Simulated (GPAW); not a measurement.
Two runs on LiCNO (R3m).

```
Li C N O
1.0
     1.64399    0.94916    4.76205
    -1.64399    0.94916    4.76205
     0.00000   -1.89831    4.76205
Li C N O
1 1 1 1
Direct
  0.00526 0.00526 0.00526
  0.49746 0.49746 0.49746
  0.41396 0.41396 0.41396
  0.58333 0.58333 0.58333
```

The cell and positions are those that the Materials Project relaxed with its own functionals (PBE, PBE+U or r2SCAN), kept fixed.

The first (GPAW, G0W0 on LDA, PAW, 4×4×4 mesh, 95 bands, screening to 96 eV, Godby-Needs plasmon pole) moved the gap on the mesh from 4.49 eV to 7.40 eV.

What gap does the second give (GPAW, one-shot HSE06 on LDA, PAW, 4×4×4 mesh, static)?

6.24 eV, that is −1.17 eV from the first. A hybrid holds a fixed share of exchange, and no screening is computed.

Measured cost of this study's runs, whether or not they are used above (GPAW, LiCNO, 4 atoms, cutoff 600 eV), all on 4 MPI ranks of Arm Neoverse V1, shared host:

| run | level | k-mesh | bands | screening cutoff | frequencies | wall time |
| --- | --- | --- | --- | --- | --- | --- |
| SCF | LDA | 8×8×8 | – | – | – | 18 s |
| states at fixed density | LDA | 4×4×4 | 214 | – | – | 23 s |
| G0W0 | LDA | 4×4×4 | 95 | 96 eV | plasmon pole | 58 s |
| hybrid levels | HSE06 on LDA | 4×4×4 | – | – | – | 3.7 s |

Each time is that of one step. Some steps read the files of earlier runs, which need not all be listed here.

[Paths, hosts, dates, memory and timing lines, banners, echoed tables and standing remarks are left out of the program output.]

[Logs are printed without paths, hosts, clocks, repeated set-up lines and the standing remarks that a program may print on its own settings, such as how far it seeks lower states.]

[Runs of the session that timed out or met a known fault of the program may be left out.]

[Hosts, paths, dates, database ids (printed as entryN), source tags and the programs' standing remarks are cut or masked in the printed files.]
